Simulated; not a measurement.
# Ir (Fm-3m) as a conductor: channels at the Fermi level, part 3 of 3

Wanted: the ballistic conductance of Ir (Fm-3m) along low-index directions, as a figure of merit for narrow wires.

unnamed code; plane-wave DFT, PBE, PAW files; ballistic transport by layer matching (Landauer), zero bias.

So far, lead conductance per cell (G₀): step 3 (current along the normal of (100)) 1.95.

### Step 7. Transmission mesh of span 20 Å

This rung of the mesh ladder takes 10×10 points.

This step: plane-wave DFT, PBE, PAW files; ballistic transport by layer matching (Landauer), zero bias.

input.yaml

```yaml
crystal:
  lattice:
    - [2.7148657757, 0.0, 0.0]
    - [-1.3574328878, 2.3511427296, 0.0]
    - [0.0, 0.0, 6.6500358706]
  atoms:
    - { symbol: Ir, position: [0.0, 0.0, 0.0] }
    - { symbol: Ir, position: [0.3333333333, 0.6666666667, 0.3333333333] }
    - { symbol: Ir, position: [0.6666666667, 0.3333333333, 0.6666666667] }
hamiltonian:
  xc: pbe
scf:
  occupations: { method: fermi_dirac, width: 0.1 }
kpoints:
  mp_grid: { grid: [17, 17, 6] }
output:
  transmission:
    leads: [[0, 0]]
    kmesh: [10, 10]
    e_range: [-0.27, 0.27]
    de: 0.036
```

Started as:

```
$ dft run input.yaml --threads 4 --pin off --max-ram 15360MiB --backend cpu --events-out ev --progress --plain --runs-dir out
```

Numbers of over 12 decimals in the logs are rounded to 6 here.

The log of the run:

```text
[...]
Crystal: 3 atoms, lattice volume = 42.447 Å³
Basis set: ecut = 420 eV, 845 PW (Γ)
Bands: 31, of which v1, the nominal top of the filled ones, is band 26 counted from 1 (25 counted from 0)
Symmetry: 36 space group operations
[...]
k-points: 180 of 1734
[...]
SCF iter   1: F=—  HF=-35805.940646 eV  |F-HF|=—  |Δ(HF+E_count)|=         —  Δρ=4.08e-3  dr2=1.08e-3  ethr=1.77e-3  ⟨swp⟩=5.0  Hψ=18712  notcnv=0
[...]
SCF iter   6: F=-35805.945482 eV  HF=-35805.945482 eV  |F-HF|=5.09e-11  |Δ(HF+E_count)|=   1.94e-9  Δρ=1.35e-6  dr2=2.55e-10  ethr=1.18e-11  ⟨swp⟩=1.0  Hψ=16748  notcnv=0
SCF 1 converged in 6 iterations: F = -35805.945482 eV  dr2 = 2.55e-10
[...]
transmission: 24 of 168 steps passed
transmission: 36 of 168 steps passed
[...]
transmission: 168 of 168 steps passed
SCF converged after 6 iterations
Free energy (F): -35805.945482 eV
[...]
Internal energy: -35805.858770 eV  (E = F + TS)
E sigma→0 (E₀):  -35805.902126 eV
Entropy (-TS):   -0.086712 eV (-28.904 meV/atom)
Fermi energy:    25.787633 eV
[...]
--- Band table (eV; the first three rows and the last of 180) ---
  k-point 0: bands = [... 22 lower, 22.3111, 22.3111, 24.6268, 24.6268, 25.5943, 25.5943, 25.5943, 25.5943, ... 1 higher]
  k-point 1: bands = [... 22 lower, 22.3193, 23.4200, 24.5869, 24.5869, 25.0342, 25.0342, 26.1562, 26.1562, ... 1 higher]
  k-point 2: bands = [... 22 lower, 22.4017, 24.4995, 24.4995, 24.5341, 24.6246, 24.6246, 26.5747, 26.5747, ... 1 higher]
  k-point 179: bands = [... 22 lower, 24.0741, 24.0741, 26.3811, 26.5418, 26.5418, 31.8947, 32.0735, 32.0735, ... 1 higher]
--- Transmission ---
  basis      : 55 plane waves across, 12 finite elements along
  points     : 14, standing for a mesh of 10 x 10
[...]
crystal 0  : Ir3, at the sites [0, 0], period 6.6500 Å: whole cells are its period
[...]
filled         : 77.1 meV under the level at which it is neutral
    channels       : 1.460000e0 a spin
[...]
slowest decay  : 0.1097 /Å at (0.4000, 0.2000)
```

Wall time 5.8 s (4 threads of Arm Neoverse V2, shared host); peak memory 0.43 GiB; 17 s of CPU time.

The run finished with changed settings (output.transmission.kmesh = [10, 10]); it serves as a test.

### Step 8. Transmission mesh of span 40 Å

This rung of the mesh ladder takes 18×18 points.

Changes to input.yaml since step 7:

```diff
@@ -18,3 +18,3 @@
     leads: [[0, 0]]
-    kmesh: [10, 10]
+    kmesh: [18, 18]
     e_range: [-0.27, 0.27]
```

The log of the run:

```text
[...]
Crystal: 3 atoms, lattice volume = 42.447 Å³
Basis set: ecut = 420 eV, 845 PW (Γ)
Bands: 31, of which v1, the nominal top of the filled ones, is band 26 counted from 1 (25 counted from 0)
Symmetry: 36 space group operations
[...]
k-points: 180 of 1734
[...]
SCF iter   1: F=—  HF=-35805.940646 eV  |F-HF|=—  |Δ(HF+E_count)|=         —  Δρ=4.08e-3  dr2=1.08e-3  ethr=1.77e-3  ⟨swp⟩=5.0  Hψ=18712  notcnv=0
[...]
SCF iter   6: F=-35805.945482 eV  HF=-35805.945482 eV  |F-HF|=5.09e-11  |Δ(HF+E_count)|=   1.94e-9  Δρ=1.35e-6  dr2=2.55e-10  ethr=1.18e-11  ⟨swp⟩=1.0  Hψ=16748  notcnv=0
SCF 1 converged in 6 iterations: F = -35805.945482 eV  dr2 = 2.55e-10
[...]
transmission: 48 of 444 steps passed
transmission: 96 of 444 steps passed
[...]
transmission: 444 of 444 steps passed
SCF converged after 6 iterations
Free energy (F): -35805.945482 eV
[...]
Internal energy: -35805.858770 eV  (E = F + TS)
E sigma→0 (E₀):  -35805.902126 eV
Entropy (-TS):   -0.086712 eV (-28.904 meV/atom)
Fermi energy:    25.787633 eV
[...]
--- Band table (eV; the first three rows and the last of 180) ---
  k-point 0: bands = [... 22 lower, 22.3111, 22.3111, 24.6268, 24.6268, 25.5943, 25.5943, 25.5943, 25.5943, ... 1 higher]
  k-point 1: bands = [... 22 lower, 22.3193, 23.4200, 24.5869, 24.5869, 25.0342, 25.0342, 26.1562, 26.1562, ... 1 higher]
  k-point 2: bands = [... 22 lower, 22.4017, 24.4995, 24.4995, 24.5341, 24.6246, 24.6246, 26.5747, 26.5747, ... 1 higher]
  k-point 179: bands = [... 22 lower, 24.0741, 24.0741, 26.3811, 26.5418, 26.5418, 31.8947, 32.0735, 32.0735, ... 1 higher]
--- Transmission ---
  basis      : 55 plane waves across, 12 finite elements along
  points     : 37, standing for a mesh of 18 x 18
[...]
crystal 0  : Ir3, at the sites [0, 0], period 6.6500 Å: whole cells are its period
[...]
filled         : 49.9 meV under the level at which it is neutral
    channels       : 1.561728e0 a spin
[...]
slowest decay  : 0.0571 /Å at (0.3333, 0.3333)
```

The job ended after 12 s (4 threads; peak memory 0.43 GiB; 34 s of CPU time).

The run finished with changed settings (output.transmission.kmesh = [18, 18]); it serves as a test.

### Step 9. Transmission mesh of span 130 Å: output.transmission.kmesh = [56, 56]

This rung of the mesh ladder takes 56×56 points.

Changes to input.yaml since step 8:

```diff
@@ -18,3 +18,3 @@
     leads: [[0, 0]]
-    kmesh: [18, 18]
+    kmesh: [56, 56]
     e_range: [-0.27, 0.27]
```

The log of the run:

```text
[...]
Crystal: 3 atoms, lattice volume = 42.447 Å³
Basis set: ecut = 420 eV, 845 PW (Γ)
Bands: 31, of which v1, the nominal top of the filled ones, is band 26 counted from 1 (25 counted from 0)
Symmetry: 36 space group operations
[...]
k-points: 180 of 1734
[...]
SCF iter   1: F=—  HF=-35805.940646 eV  |F-HF|=—  |Δ(HF+E_count)|=         —  Δρ=4.08e-3  dr2=1.08e-3  ethr=1.77e-3  ⟨swp⟩=5.0  Hψ=18712  notcnv=0
[...]
SCF iter   6: F=-35805.945482 eV  HF=-35805.945482 eV  |F-HF|=5.09e-11  |Δ(HF+E_count)|=   1.94e-9  Δρ=1.35e-6  dr2=2.55e-10  ethr=1.18e-11  ⟨swp⟩=1.0  Hψ=16748  notcnv=0
SCF 1 converged in 6 iterations: F = -35805.945482 eV  dr2 = 2.55e-10
[...]
transmission: 348 of 3480 steps passed
transmission: 696 of 3480 steps passed
[...]
transmission: 3480 of 3480 steps passed
SCF converged after 6 iterations
Free energy (F): -35805.945482 eV
[...]
Internal energy: -35805.858770 eV  (E = F + TS)
E sigma→0 (E₀):  -35805.902126 eV
Entropy (-TS):   -0.086712 eV (-28.904 meV/atom)
Fermi energy:    25.787633 eV
[...]
--- Band table (eV; the first three rows and the last of 180) ---
  k-point 0: bands = [... 22 lower, 22.3111, 22.3111, 24.6268, 24.6268, 25.5943, 25.5943, 25.5943, 25.5943, ... 1 higher]
  k-point 1: bands = [... 22 lower, 22.3193, 23.4200, 24.5869, 24.5869, 25.0342, 25.0342, 26.1562, 26.1562, ... 1 higher]
  k-point 2: bands = [... 22 lower, 22.4017, 24.4995, 24.4995, 24.5341, 24.6246, 24.6246, 26.5747, 26.5747, ... 1 higher]
  k-point 179: bands = [... 22 lower, 24.0741, 24.0741, 26.3811, 26.5418, 26.5418, 31.8947, 32.0735, 32.0735, ... 1 higher]
--- Transmission ---
  basis      : 55 plane waves across, 12 finite elements along
  points     : 290, standing for a mesh of 56 x 56
[...]
crystal 0  : Ir3, at the sites [0, 0], period 6.6500 Å: whole cells are its period
[...]
filled         : 19.9 meV under the level at which it is neutral
    channels       : 1.577168e0 a spin
[...]
slowest decay  : 0.0470 /Å at (0.4107, 0.1607)
```

The job ended after 86 s (4 threads; peak memory 0.43 GiB; 3.8 min of CPU time).

This step gave:

| Property | Result |
| --- | --- |
| ballistic conductance of the lead | 1.91e15 S/m² |
| estimated errors of the lead's conductance | 0, 1.5, 0.3 % (band edges, k-mesh, distance from neutral) |
| lead conductance per cell | 1.575 G₀ |

Per spin. Open channels, zone mean, lead against energy, zero at the Fermi level:

| energy (eV) | open channels, zone mean, lead |
| --- | --- |
| -0.270 | 1.50 |
| -0.234 | 1.50 |
| -0.198 | 1.52 |
| -0.162 | 1.54 |
| -0.126 | 1.56 |
| -0.090 | 1.56 |
| -0.054 | 1.57 |
| -0.018 | 1.57 |
| 0.018 | 1.58 |
| 0.054 | 1.59 |
| 0.090 | 1.61 |
| 0.126 | 1.60 |
| 0.162 | 1.62 |
| 0.198 | 1.64 |
| 0.234 | 1.67 |
| 0.270 | 1.70 |

Open channels over k1 and k2. At -0.0180 eV from the Fermi level (the log's summary may quote the solved energy on the other side of it).

Values, 12 rows by 16 columns, each cell a mean:
```
1.82 1.59 1.74 1.09 1.00 1.00 1.71 1.61 1.98 1.31 0.95 0.91 1.00 1.00 0.86 1.37
1.47 1.63 2.35 1.78 1.53 1.59 1.67 2.08 1.86 1.69 1.14 0.82 1.12 0.92 0.87 0.97
1.00 1.24 1.88 2.00 2.00 1.88 2.00 2.00 1.95 1.87 1.06 1.00 1.00 1.02 1.06 1.00
1.00 1.00 1.83 1.95 2.00 2.00 2.00 2.00 2.00 1.94 1.66 1.28 1.00 1.00 0.62 0.93
1.44 1.44 1.71 1.96 2.00 2.00 2.00 2.00 2.00 2.00 1.94 1.78 1.43 1.63 1.24 1.10
1.79 1.66 2.12 2.00 2.00 2.00 2.00 2.00 2.00 2.00 2.00 2.00 1.95 2.30 1.35 1.98
1.80 1.43 2.06 1.94 1.96 2.00 2.00 2.00 2.00 2.00 2.00 2.00 2.00 1.78 2.12 1.65
1.09 0.85 1.53 1.22 1.61 1.80 2.00 2.00 2.00 2.00 2.00 2.00 2.00 1.65 1.43 1.39
1.00 0.69 1.06 1.00 1.02 1.47 1.82 2.00 2.00 2.00 2.00 2.00 2.00 1.78 1.29 1.00
1.00 1.00 0.94 0.98 1.00 1.00 1.69 1.98 2.00 1.88 1.70 1.83 1.92 1.82 1.83 1.13
1.09 0.64 1.09 1.05 0.94 0.80 1.50 1.70 1.91 1.93 1.52 1.52 1.52 2.30 1.61 1.61
1.73 0.96 1.12 1.00 1.00 0.96 1.15 1.95 1.88 1.55 1.18 1.00 1.00 1.43 1.46 1.97
```
Columns: k1 (b1) from -0.5 to 0.482; rows upwards: k2 (b2) from -0.5 to 0.482.

K parallel (0, 0); listed up to 1.5 Å⁻¹. Im kz of the slowest decaying states against energy, zero at the Fermi level:

| energy (eV) | decay 1 (Å⁻¹) | decay 2 (Å⁻¹) | decay 3 (Å⁻¹) |
| --- | --- | --- | --- |
| -0.270 | 0.138 | 0.547 | 0.702 |
| -0.234 | 0.142 | 0.555 | 0.704 |
| -0.198 | 0.147 | 0.562 | 0.705 |
| -0.162 | 0.151 | 0.569 | 0.706 |
| -0.126 | 0.155 | 0.576 | 0.708 |
| -0.090 | 0.159 | 0.583 | 0.709 |
| -0.054 | 0.163 | 0.589 | 0.710 |
| -0.018 | 0.167 | 0.595 | 0.712 |
| 0.018 | 0.170 | 0.602 | 0.713 |
| 0.054 | 0.173 | 0.607 | 0.714 |
| 0.090 | 0.177 | 0.613 | 0.715 |
| 0.126 | 0.180 | 0.619 | 0.716 |
| 0.162 | 0.183 | 0.624 | 0.718 |
| 0.198 | 0.186 | 0.630 | 0.719 |
| 0.234 | 0.189 | 0.635 | 0.720 |
| 0.270 | 0.191 | 0.640 | 0.721 |

### Step 10. Conductance against the mesh

This step: plane-wave DFT, PBE, PAW files; ballistic transport by layer matching (Landauer), zero bias; conductance against the mesh across the current.

Ballistic conductance of the lead against span of the mesh:

| span of the mesh (Å) | ballistic conductance of the lead (S/m²) |
| --- | --- |
| 20.0 | 1.8e15 |
| 40.0 | 1.9e15 |
| 80.0 | 1.9e15 |
| 130.0 | 1.9e15 |

### Step 11. Outcome

| Property | Result |
| --- | --- |
| Sharvin conductance along the normal of (100) | 2.1e15 S/m² |
| Sharvin conductance along the normal of (110) | 2.0e15 S/m² |
| Sharvin conductance along the normal of (111) | 1.9e15 S/m² |
| DOS at the Fermi level per atom | 0.898 states/eV an atom |
| r.m.s. Fermi speed | 8.3e5 m/s |
| resistivity × relaxation time | 4.3e-22 Ω m s |

Ir (Fm-3m) conducts ballistically at 1.9 to 2.1×10¹⁵ S/m², above copper's free-electron value, G0 k_F²/4π = 1.14×10¹⁵ S/m² for k_F = 1.36 Å⁻¹. The mean over these directions is 2.0×10¹⁵ S/m²; for a spherical Fermi surface 3/(4 G/A) would give ρλ = 3.7×10⁻¹⁶ Ω m², and narrow wires want a small ρλ. The best direction conducts 5.9 % more than the worst; with an error estimate of up to 5.7 % on each value, that isn't resolved. This Fermi surface has several sheets, so the spherical formula is a guide alone. With the measured resistivity, 4.7 µΩ cm at 273 K (CRC Handbook of Chemistry and Physics, 84th ed., 2003, Electrical Resistivity of Pure Metals), ρτ gives a relaxation time of 9.1 fs and a mean free path near 7.6 nm. A ballistic conductance counts channels; it says nothing of how often electrons scatter. Spin-orbit coupling is left out, which matters for Ir.

[Logs are printed without paths, hosts, clocks, repeated set-up lines and the standing remarks that a program may print on its own settings, such as how far it seeks lower states.]

[Hosts, paths, dates, database ids (printed as entryN), source tags and the programs' standing remarks are cut or masked in the printed files.]
